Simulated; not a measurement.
Rows from a G0W0 calculation on Sr2Nb2O7 (Cmc2_1) (G0W0 on LDA, plane waves, PAW; 4×4×2 mesh, 414 empty bands, screening to 72 eV, hard PAW files), in eV. Spin-orbit coupling is left out.

```tsv
row	k	band	start	Σx	Σc at the solution	Vxc
A	Γ	c1	10.826	-13.339	-4.270	-19.143
B	Γ	c2	11.103	-13.737	-4.284	-19.558
C	(0.000, -0.500, 0.000)	c1	11.718	-13.829	-4.403	-19.837
D	Γ	v1	8.088	-25.639	4.805	-20.692
E	(0.000, -0.500, 0.000)	v1	8.179	-25.919	4.781	-21.050
F	(0.000, -0.500, 0.000)	c2	12.385	-13.675	-4.712	-20.055
```

Question: Give the quasiparticle energies and the shift of each level.

The quasiparticle equation reads E = start + Σx + Σc(E) − Vxc.

```tsv
row	E (eV)	shift (eV)
A	12.360	+1.534
B	12.640	+1.537
C	13.323	+1.605
D	7.946	−0.142
E	8.091	−0.088
F	14.053	+1.668
```

The gap over the computed points goes from 2.65 eV to 4.27 eV.

Limits: not at the basis limit; no spin-orbit coupling; coarse k mesh.

The run (G0W0, LDA, Sr2Nb2O7, 22 atoms, k-mesh 4×4×2, cutoff 930 eV, 414 empty bands, screening cutoff 72 eV, contour deformation) took 66 s on 1 × NVIDIA GB200 (shared by up to 2 runs) with 24 threads of Arm Neoverse V2, shared host.

[Paths, hosts, dates, memory and timing lines, banners, echoed tables and standing remarks are left out of the program output.]

[Logs are printed without paths, hosts, clocks, repeated set-up lines and the standing remarks that a program may print on its own settings, such as how far it seeks lower states.]

[Runs of the session that timed out or met a known fault of the program may be left out.]

[Cells called generated may have been cut or substituted from an entry of the Crystallography Open Database or the Materials Project.]

[Hosts, paths, dates, database ids (printed as entryN), source tags and the programs' standing remarks are cut or masked in the printed files.]
